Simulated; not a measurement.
Computed results, one entry a study.

## Bands by layer and vacuum level of monolayer T-SnSe2, strain -1 %

The cell holds 3 atoms: 2 Se and 1 Sn. Cell: a = 3.773 Å, b = 3.773 Å, c = 18.056 Å, α = 90.0°, β = 90.0°, γ = 120.0°. It derives from SnSe2. How the cell was made: sheets cut from a layered crystal; 1 sheet; biaxial strain (%): -1.; then relaxed. Regions: L1, 1 atom (1 Se); L2, 1 atom (1 Sn); L3, 1 atom (1 Se). Vacuum lies along c.

```xyz
3
Lattice="3.7729 0.0000 0.0000 -1.8864 3.2674 0.0000 0.0000 0.0000 18.0557" Properties=species:S:1:pos:R:3
Se    0.0000    2.1783   10.6191
Sn    0.0000    0.0000    9.0279
Se    1.8864    1.0891    7.4366
```

| Quantity | Value |
| --- | --- |
| method | DFT, PBEsol, plane-wave PAW, scalar-relativistic; PAW set soft_1 |
| program | unnamed code |
| settings of one run | cutoff 420 eV, 12×12×1 k-mesh, Fermi-Dirac occupations, smearing width 0.02 eV, photon energies (21.2, 100, 150, 1486.7, 5950) eV, gaussian fwhm 0.35 eV, lorentzian fwhm at zero 0.05 eV, lorentzian slope 0.05 eV per eV, sample temperature 300 K, light linear, analyser angle 10 deg from the beam (unpolarised) or the polarisation (linear), emission gaussian fwhm 0.2 eV, emission angle 45 deg from the normal, DOS method Gaussian, spectral half width 0.2 eV, supercell matrix ([1, 0, 0], [0, 1, 0], [0, 0, 1]), paw, PAW set soft 1 |
| cost | 3 runs, 32 s in all on 4 threads of Intel Xeon at 2.50GHz (Skylake/Cascade Lake), shared host (the runs of this entry) |
| notes | At 1486.7 eV the valence spectrum has its highest listed peaks within 13 eV at 0.8 eV (Se 4p), 2.6 eV (Se 4p), 4.1 eV (Se 4p), 7.0 eV (mixed, Sn 5s leading) and 11.9 eV (Se 4s), and the deeper Sn 4d line at 21.1 eV is higher still (without the spin–orbit splitting that a measurement shows). Spin–orbit coupling is left out, which matters for the heavy atoms here. The affinity uses the Kohn–Sham gap, which is too small, so the true affinity is lower and the true ionisation potential usually higher. |
| ionisation potential | 5.92 eV |
| electron affinity (Kohn–Sham) | 5.19 eV |

The valence top of monolayer T-SnSe2, strain -1 % lies 5.92 eV below the vacuum and the lowest empty level 5.19 eV. The gap on the path is indirect, from a point between Γ and M to M.

[Logs are printed without paths, hosts, clocks, repeated set-up lines and the standing remarks that a program may print on its own settings, such as how far it seeks lower states.]

[Hosts, paths, dates, database ids (printed as entryN), source tags and the programs' standing remarks are cut or masked in the printed files.]

[Maps of the electrostatic potential energy from the program leave out the sawtooth potential of an applied field or a dipole correction, so their vacuum need not be flat; work functions include it.]
